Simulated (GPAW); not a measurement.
## Optical spectrum of AlN, level by level

How far do the settings move the optical read-outs of AlN?

Main program and level: GPAW 26.7.0; DFT, LDA, plane-wave PAW (GPAW data sets), scalar-relativistic, RPA, optical limit.

**1. Starting point**

It takes space group Fm-3m (No. 225, cubic). The conventional cell has a = 3.956 Å, b = 3.956 Å, c = 3.956 Å, α = 90.00°, β = 90.00°, γ = 90.00°. Nearest to Al lie 6 N at 1.98 Å. N has 6 Al at 1.98 Å nearest. Farther neighbours and most contacts between anions are not listed.

**2. Ground state**

First the ground state: is it a metal or has it a gap?

This step: DFT, LDA, plane-wave PAW (GPAW data sets), scalar-relativistic, ground state (GPAW 26.7.0).

gs.py

```python
from ase import Atoms
from ase.dft.bandgap import bandgap
from gpaw import GPAW, PW, FermiDirac

atoms = Atoms(['Al', 'N'],
              cell=[[0.000000000000, 1.978000000000, 1.978000000000],
                    [1.978000000000, 0.000000000000, 1.978000000000],
                    [1.978000000000, 1.978000000000, 0.000000000000]],
              scaled_positions=[[0.000000000000, 0.000000000000, 0.000000000000],
                                [0.500000000000, 0.500000000000, 0.500000000000]],
              pbc=[True, True, True])
atoms.calc = GPAW(mode=PW(400), xc='LDA', kpts={'size': (10, 10, 10), 'gamma': True},
                  occupations=FermiDirac(0.05), maxiter=150, txt='gs.txt')
print('energy (eV)', atoms.get_potential_energy())
print('Fermi level (eV)', atoms.calc.get_fermi_level())
print('valence electrons', atoms.calc.get_number_of_electrons())
print('gap (eV)', bandgap(atoms.calc, output=None)[0])
print('direct gap (eV)', bandgap(atoms.calc, direct=True, output=None)[0])
atoms.calc.write('gs.gpw')
```

Command:

```console
$ OMP_NUM_THREADS=1 python gs.py
```

Numbers of over 12 decimals in the logs are rounded to 6 here.

The log of the run:

```text
__  _  _
 | _ |_)|_||  |
 |__||  | ||/\| - 26.7.0

Versions:
  Python: 3.12.14
  ASE:    3.29.0
  Numpy:  2.5.5
  Scipy:  1.18.1
  Libxc:  7.0.0

Input parameters:
  mode=PW(ecut=400.0),
  kpts=MonkhorstPack(size=(10, 10, 10), gamma=True),
  maxiter=150,
  occupations=Occupations(name='fermi-dirac', width=0.05, fixmagmom=False),
  xc=XC(name='LDA')

Diagonalizing LCAO Hamiltonian
Converting LCAO to pw mode

[...]
|          6 |        30.420 |     0.000 |
|          7 |        30.420 |     0.000 |

Gap: 4.903 eV
Transition (v -> c):
  (s=0, k=0, n=3, [0.00, 0.00, 0.00]) -> (s=0, k=41, n=4, [0.50, 0.50, 0.00])
Direct/indirect transitions are different
Direct gap: 6.283 eV
Transition at: (s=0, k=0, n=3, [0.00, 0.00, 0.00])

--- standard output ---
energy (eV) -14.162776
Fermi level (eV) 12.098095
valence electrons 8.0
gap (eV) 4.902510
direct gap (eV) 6.283445
[key lines of the parts left out:]
Converged in 8 steps
Free energy:     -14.162776
dipole moment: (-6.744142, -6.744142, -6.744142)  # |e|*Ang
```

The job ended after 3.1 s (1 thread of Arm Neoverse V2, shared host; peak memory 0.12 GiB).

Numbers from this step:

```
energy                 : -14.16 eV
Fermi energy           : 12.10 eV
gap on the k-mesh      : 4.903 eV
direct gap on the mesh : 6.283 eV
electrons              : 8
```

There is a gap, 4.90 eV on this mesh (points off the mesh can give less), so no carriers' term is needed.

**3. Bands for the response**

At the fixed density, many empty bands are solved on the mesh of the response, since the spectrum sums over them.

This step: DFT, LDA, plane-wave PAW (GPAW data sets), scalar-relativistic, bands at fixed density (GPAW 26.7.0).

nscf.py

```python
from ase.dft.bandgap import bandgap
from gpaw import GPAW, FermiDirac

calc = GPAW('gs.gpw').fixed_density(kpts={'size': (16, 16, 16), 'gamma': True}, nbands=21, convergence={'bands': 15},
                                    occupations=FermiDirac(0.001), txt='nscf.txt')
print('gap (eV)', bandgap(calc, output=None)[0])
print('direct gap (eV)', bandgap(calc, direct=True, output=None)[0])
print('top band over the Fermi level (eV)', min(calc.get_eigenvalues(kpt=k)[14] for k in range(len(calc.get_ibz_k_points()))) - calc.get_fermi_level())
calc.write('full.gpw', mode='all')
```

Command:

```console
$ OMP_NUM_THREADS=1 python nscf.py
```

The log of the run:

```text
Diagonalizing LCAO Hamiltonian
Converting LCAO to pw mode
convergence criteria:
- Maximum integral of absolute [eigenst]ate change: 4e-08 eV^2 / valence electron
maximum number of iterations: 150

SCF iterations
|iter     |      energy | eigst |  dens |
|iter:   1||             | +2.86 |       |
|iter:   2||             | +0.96 |       |
|iter:   3||             | -1.61 |       |
|iter:   4||             | -3.63 |       |
|iter:   5||             | -5.96 |       |
|iter:   6||             | -7.37 |       |
|iter:   7||             | -8.40c|       |
SCF steps: 7
  __  _  _
 | _ |_)|_||  |
 |__||  | ||/\| - 26.7.0

Versions:
  Python: 3.12.14
  ASE:    3.29.0
  Numpy:  2.5.5
  Scipy:  1.18.1
  Libxc:  7.0.0

Input parameters:
  mode=PW(ecut=400.0),
  convergence={'bands': 15},
  gpts=array([14, 14, 14]),
  kpts=MonkhorstPack(size=(16, 16, 16), gamma=True),
  maxiter=150,
  nbands=21,
  occupations=Occupations(name='fermi-dirac', width=0.001, fixmagmom=False),
  parallel={},
  xc=XC(name='LDA')

--- standard output ---
gap (eV) 4.902510
direct gap (eV) 6.283445
top band over the Fermi level (eV) 29.308900
```

It took 12 s on 1 thread; peak memory 0.14 GiB.

**4. Dielectric function, RPA**

Local fields let the induced charge screen the field inside the cell, which as a rule lowers ε, most along directions where the density is uneven.

This step: DFT, LDA, plane-wave PAW (GPAW data sets), scalar-relativistic, RPA, optical limit (GPAW 26.7.0).

df.py

```python
from gpaw.response.df import DielectricFunction

df = DielectricFunction('full.gpw', frequencies={'type': 'nonlinear', 'domega0': 0.03, 'omega2': 8},
                        ecut=80,
                        eta=0.2,
                        nbands=15,
                        txt='df.txt')
for direction in ['x']:
    df.get_dielectric_function(xc='RPA', direction=direction, filename=f'df_{direction}.csv')
```

Command:

```console
$ OMP_NUM_THREADS=1 python df.py
```

The log of the run:

```text
Using integrator: PointIntegrator
NonLinearFrequencyDescriptor(from 0.000 to 55.235 eV, 478 points)
Nonperiodic BCs:  [False False False]
Using integrator: PointIntegrator
NonLinearFrequencyDescriptor(from 0.000 to 55.235 eV, 478 points)
Nonperiodic BCs:  [False False False]

Calculating chi0 body with:
    Ground state adapter containing:
    Number of spins: 1
    Number of kpoints: 4096
    Number of irreducible kpoints: 145
    Number of completely occupied states: 4
    Number of partially occupied states: 4

    Linear response parametrization:
    q_c: [0.0, 0.0, 0.0]
[...]
Calculating chi0 optical extensions with:
    Ground state adapter containing:
    Number of spins: 1
    Number of kpoints: 4096
    Number of irreducible kpoints: 145
    Number of completely occupied states: 4
    Number of partially occupied states: 4

    Linear response parametrization:
    Number of frequency points: 478
    Planewave cutoff: 80.0
    Number of bands: 15
    Number of planewaves: 27
    Broadening (eta): 0.2
Integrating chi0 head and wings.

Symmetries of q_c:
    Direct symmetries (Uq -> q): 48
    Indirect symmetries (TUq -> q): 0
In total 48 allowed symmetries.

145 groups of equivalent kpoints. 96.4599609375% reduction.

Integral kind: spectral function wings
```

Run time: 3.3 s. Hardware: 1 thread; peak memory 0.21 GiB.

This step gave:

| Property | Result |
| --- | --- |
| electronic dielectric constant ε∞, mean over x, y and z (by symmetry where fewer were run) | 4.905 |
| main peak of Im epsilon, first axis | 9.519 eV |

Values under the direct gap are tails of Lorentzian lines. The Im ε, E ∥ x by photon energy; read off at these points:

```tsv
photon energy (eV)	Im ε, E ∥ x
0.00	0
0.50	0.00764
1.00	0.0155
1.50	0.0240
2.00	0.0334
2.50	0.0441
3.00	0.0569
3.50	0.0726
4.00	0.0927
4.50	0.120
5.00	0.158
5.50	0.219
6.00	0.340
6.50	0.693
7.00	1.29
7.50	2.91
8.00	7.06
8.50	9.74
9.00	13.0
9.50	15.6
10.00	8.06
10.50	7.17
11.00	5.57
11.50	4.67
12.00	4.22
12.50	4.54
13.00	5.24
13.25	5.61
13.50	5.16
14.00	4.36
14.50	3.78
```

The Im ε, E ∥ x has its highest peak at 9.55 eV. 

**5. Tetrahedron sum**

Tetrahedron integration interpolates energies linearly between mesh points.

df.py: that of step 4 with these lines changed.

```diff
@@ -6,2 +6,3 @@
                         nbands=15,
+                        integrationmode='tetrahedron integration',
                         txt='df.txt')
```

Command:

```console
$ OMP_NUM_THREADS=1 python df.py
```

The log of the run:

```text
Using integrator: TetrahedronIntegrator
NonLinearFrequencyDescriptor(from 0.000 to 55.235 eV, 478 points)
Nonperiodic BCs:  [False False False]
Using integrator: TetrahedronIntegrator
NonLinearFrequencyDescriptor(from 0.000 to 55.235 eV, 478 points)
Nonperiodic BCs:  [False False False]

Calculating chi0 body with:
    Ground state adapter containing:
    Number of spins: 1
    Number of kpoints: 4096
    Number of irreducible kpoints: 145
    Number of completely occupied states: 4
    Number of partially occupied states: 4

    Linear response parametrization:
[...]
Calculating chi0 optical extensions with:
    Ground state adapter containing:
    Number of spins: 1
    Number of kpoints: 4096
    Number of irreducible kpoints: 145
    Number of completely occupied states: 4
    Number of partially occupied states: 4

    Linear response parametrization:
    Number of frequency points: 478
    Planewave cutoff: 80.0
    Number of bands: 15
    Number of planewaves: 27
    Broadening (eta): 0.2
Integrating chi0 head and wings.

Symmetries of q_c:
    Direct symmetries (Uq -> q): 48
    Indirect symmetries (TUq -> q): 0
In total 48 allowed symmetries.

145 groups of equivalent kpoints. 96.4599609375% reduction.
```

The job ended after 5 s (1 thread; peak memory 0.22 GiB).

This step gave:

| Quantity | Value |
| --- | --- |
| electronic dielectric constant ε∞, mean over x, y and z (by symmetry where fewer were run) | 4.885 |
| main peak of Im epsilon, first axis | 9.399 eV |

The tetrahedron sum gives smoother curves; where it departs from the point sum, at least one of the two isn't converged on this mesh.

The runs together. Im ε against photon energy; read off at these points:

```tsv
photon energy (eV)	base run	tetrahedron sum
0.00	0	0
0.50	0.00764	0.00743
1.00	0.0155	0.0151
1.50	0.0240	0.0233
2.00	0.0334	0.0324
2.50	0.0441	0.0428
3.00	0.0569	0.0551
3.50	0.0726	0.0701
4.00	0.0927	0.0891
4.50	0.120	0.114
5.00	0.158	0.150
5.50	0.219	0.204
6.00	0.340	0.300
6.50	0.693	0.573
7.00	1.29	1.14
7.50	2.91	2.20
8.00	7.06	5.79
8.50	9.74	9.85
9.00	13.0	13.0
9.42	15.2	15.3
9.50	15.6	14.9
10.00	8.06	10.5
10.50	7.17	7.26
11.00	5.57	5.31
11.50	4.67	5.04
12.00	4.22	4.21
12.50	4.54	4.63
13.00	5.24	5.20
13.25	5.61	5.26
13.50	5.16	5.09
14.00	4.36	4.51
14.50	3.78	3.76
```

ε∞ goes from 4.91 to 4.88 and the main peak goes from 9.52 to 9.40 eV, at about the same cost with the bands' step included (this step alone took 5 s, against 3.3 s).

**6. Another setting tried**

In this try the input is made faulty on purpose, to show what that does.

df.py: that of step 5 with these lines changed.

```diff
@@ -5,4 +5,3 @@
                         eta=0.2,
-                        nbands=15,
-                        integrationmode='tetrahedron integration',
+                        nbands=75,
                         txt='df.txt')
```

Command:

```console
$ OMP_NUM_THREADS=1 python df.py
```

The log of the run:

```text

--- standard output ---
[traceback left out]
AssertionError: (75, 21)
```

Run time: 1.1 s. Hardware: 1 thread; peak memory 0.11 GiB.

The run ended with an error.

The fault put into the input: more bands than the ground-state file holds.

The cure is to go back to the base run's input.

**7. ALDA kernel**

ALDA on top of RPA lets exchange and correlation respond too.

This step: DFT, LDA, plane-wave PAW (GPAW data sets), scalar-relativistic, linear-response TDDFT with the ALDA kernel, optical limit (GPAW 26.7.0).

df.py

```python
from gpaw.response.df import DielectricFunction

df = DielectricFunction('full.gpw', frequencies={'type': 'nonlinear', 'domega0': 0.03, 'omega2': 8},
                        ecut=80,
                        eta=0.2,
                        nbands=15,
                        txt='df.txt')
for direction in ['x']:
    df.get_dielectric_function(xc='ALDA', direction=direction, filename=f'df_{direction}.csv')
```

Command:

```console
$ OMP_NUM_THREADS=1 python df.py
```

The log of the run:

```text
Using integrator: PointIntegrator
NonLinearFrequencyDescriptor(from 0.000 to 55.235 eV, 478 points)
Nonperiodic BCs:  [False False False]
Using integrator: PointIntegrator
NonLinearFrequencyDescriptor(from 0.000 to 55.235 eV, 478 points)
Nonperiodic BCs:  [False False False]

Calculating chi0 body with:
    Ground state adapter containing:
    Number of spins: 1
    Number of kpoints: 4096
    Number of irreducible kpoints: 145
    Number of completely occupied states: 4
    Number of partially occupied states: 4

    Linear response parametrization:
    q_c: [0.0, 0.0, 0.0]
[...]
Calculating chi0 optical extensions with:
    Ground state adapter containing:
    Number of spins: 1
    Number of kpoints: 4096
    Number of irreducible kpoints: 145
    Number of completely occupied states: 4
    Number of partially occupied states: 4

    Linear response parametrization:
    Number of frequency points: 478
    Planewave cutoff: 80.0
    Number of bands: 15
    Number of planewaves: 27
    Broadening (eta): 0.2
Integrating chi0 head and wings.

Symmetries of q_c:
    Direct symmetries (Uq -> q): 48
    Indirect symmetries (TUq -> q): 0
In total 48 allowed symmetries.

145 groups of equivalent kpoints. 96.4599609375% reduction.

Integral kind: spectral function wings
```

Run time: 3.6 s. Hardware: 1 thread; peak memory 0.3 GiB.

Numbers from this step:

| Quantity | Value |
| --- | --- |
| electronic dielectric constant ε∞, mean over x, y and z (by symmetry where fewer were run) | 5.060 |
| main peak of Im epsilon, first axis | 9.462 eV |

The runs together. The Im ε by photon energy; read off at these points:

```tsv
photon energy (eV)	base run	ALDA kernel
0.00	0	0
0.50	0.00764	0.00814
1.00	0.0155	0.0166
1.50	0.0240	0.0256
2.00	0.0334	0.0356
2.50	0.0441	0.0472
3.00	0.0569	0.0609
3.50	0.0726	0.0779
4.00	0.0927	0.0997
4.50	0.120	0.129
5.00	0.158	0.171
5.50	0.219	0.238
6.00	0.340	0.373
6.50	0.693	0.768
7.00	1.29	1.46
7.50	2.91	3.37
8.00	7.06	8.23
8.50	9.74	11.1
9.00	13.0	14.1
9.50	15.6	15.8
10.00	8.06	7.70
10.50	7.17	7.05
11.00	5.57	5.44
11.50	4.67	4.67
12.00	4.22	4.31
12.50	4.54	4.75
13.00	5.24	5.60
13.25	5.61	5.93
13.50	5.16	5.35
14.00	4.36	4.51
14.50	3.78	3.80
```

ε∞ goes from 4.91 to 5.06 and the main peak goes from 9.52 to 9.46 eV, at about the same cost with the bands' step included (this step alone took 3.6 s, against 3.3 s).

**8. Local-field cutoff, 20 eV**

The size of the dielectric matrix is changed.

This step: DFT, LDA, plane-wave PAW (GPAW data sets), scalar-relativistic, RPA, optical limit (GPAW 26.7.0).

df.py

```python
from gpaw.response.df import DielectricFunction

df = DielectricFunction('full.gpw', frequencies={'type': 'nonlinear', 'domega0': 0.03, 'omega2': 8},
                        ecut=20,
                        eta=0.2,
                        nbands=15,
                        txt='df.txt')
for direction in ['x']:
    df.get_dielectric_function(xc='RPA', direction=direction, filename=f'df_{direction}.csv')
```

Command:

```console
$ OMP_NUM_THREADS=1 python df.py
```

The log of the run:

```text
Using integrator: PointIntegrator
NonLinearFrequencyDescriptor(from 0.000 to 55.235 eV, 478 points)
Nonperiodic BCs:  [False False False]
Using integrator: PointIntegrator
NonLinearFrequencyDescriptor(from 0.000 to 55.235 eV, 478 points)
Nonperiodic BCs:  [False False False]

Calculating chi0 body with:
    Ground state adapter containing:
    Number of spins: 1
    Number of kpoints: 4096
    Number of irreducible kpoints: 145
    Number of completely occupied states: 4
    Number of partially occupied states: 4

    Linear response parametrization:
    q_c: [0.0, 0.0, 0.0]
[...]
Calculating chi0 optical extensions with:
    Ground state adapter containing:
    Number of spins: 1
    Number of kpoints: 4096
    Number of irreducible kpoints: 145
    Number of completely occupied states: 4
    Number of partially occupied states: 4

    Linear response parametrization:
    Number of frequency points: 478
    Planewave cutoff: 20.0
    Number of bands: 15
    Number of planewaves: 1
    Broadening (eta): 0.2
Integrating chi0 head and wings.

Symmetries of q_c:
    Direct symmetries (Uq -> q): 48
    Indirect symmetries (TUq -> q): 0
In total 48 allowed symmetries.

145 groups of equivalent kpoints. 96.4599609375% reduction.

Integral kind: spectral function wings
```

Run time: 3 s. Hardware: 1 thread; peak memory 0.19 GiB.

Numbers from this step:

* electronic dielectric constant ε∞, mean over x, y and z (by symmetry where fewer were run): 5.234
* main peak of Im epsilon, first axis: 9.460 eV

The local-field cutoff is low, so local fields may not be converged.

The runs together. Im ε against photon energy; read off at these points:

```tsv
photon energy (eV)	base run	local-field cutoff, 20 eV
0.00	0	0
0.50	0.00764	0.00846
1.00	0.0155	0.0172
1.50	0.0240	0.0266
2.00	0.0334	0.0370
2.50	0.0441	0.0489
3.00	0.0569	0.0631
3.50	0.0726	0.0805
4.00	0.0927	0.103
4.50	0.120	0.133
5.00	0.158	0.175
5.50	0.219	0.242
6.00	0.340	0.373
6.50	0.693	0.749
7.00	1.29	1.40
7.50	2.91	3.21
8.00	7.06	7.95
8.50	9.74	11.1
9.00	13.0	15.0
9.50	15.6	16.5
10.00	8.06	8.26
10.50	7.17	7.90
11.00	5.57	6.28
11.50	4.67	5.63
12.00	4.22	5.40
12.50	4.54	6.49
13.00	5.24	7.44
13.25	5.61	6.96
13.50	5.16	5.69
14.00	4.36	4.59
14.50	3.78	3.60
```

ε∞ goes from 4.91 to 5.23 and the main peak goes from 9.52 to 9.46 eV, at about the same cost with the bands' step included (this step alone took 3 s, against 3.3 s).

**9. The ladder**

Missteps, static runs and runs along another axis are left out of this table.

Times include the step that made the bands; memory is that of the last step alone.

Times are for 1 thread of Arm Neoverse V2, shared host. The series side by side:

```tsv
no.	run	electronic dielectric constant ε∞, mean over x, y and z (by symmetry where fewer were run)	main peak of Im epsilon, first axis (eV)	time	memory (GiB)
1	dielectric function, RPA	4.905	9.519	15 s	0.21
2	tetrahedron sum	4.885	9.399	17 s	0.22
3	ALDA kernel	5.060	9.462	16 s	0.3
4	local-field cutoff, 20 eV	5.234	9.460	15 s	0.19
```

**10. Results**

| Property | Result |
| --- | --- |
| electronic dielectric constant ε∞, mean over x, y and z (by symmetry where fewer were run) (RPA) | 4.91 |
| main peak of Im epsilon, first axis | 9.52 eV |

In words: ε∞, missteps apart, moves most in “local-field cutoff, 20 eV” (+7 %) and “ALDA kernel” (+3 %). It changes by under 1 % in “tetrahedron sum”. On the mesh the gap is 4.90 eV and the least direct gap 6.28 eV, so on this mesh the band edges lie at different points. Across the runs of step 9 the electronic dielectric constant ε∞, mean over x, y and z (by symmetry where fewer were run) runs from 4.88 (tetrahedron sum) to 5.23 (local-field cutoff, 20 eV). In the base spectrum excitons and phonon-assisted transitions are missing; LDA gaps are as a rule too small, which pulls the onset down and ε∞ up. The sum runs over mesh points, so small or evenly spaced maxima can still be ripples of the mesh.

[Machine, clock and banner lines and Python warnings are left out of the logs.]

[Logs are printed without paths, hosts, clocks, repeated set-up lines and the standing remarks that a program may print on its own settings, such as how far it seeks lower states.]

[Hosts, paths, dates, database ids (printed as entryN), source tags and the programs' standing remarks are cut or masked in the printed files.]
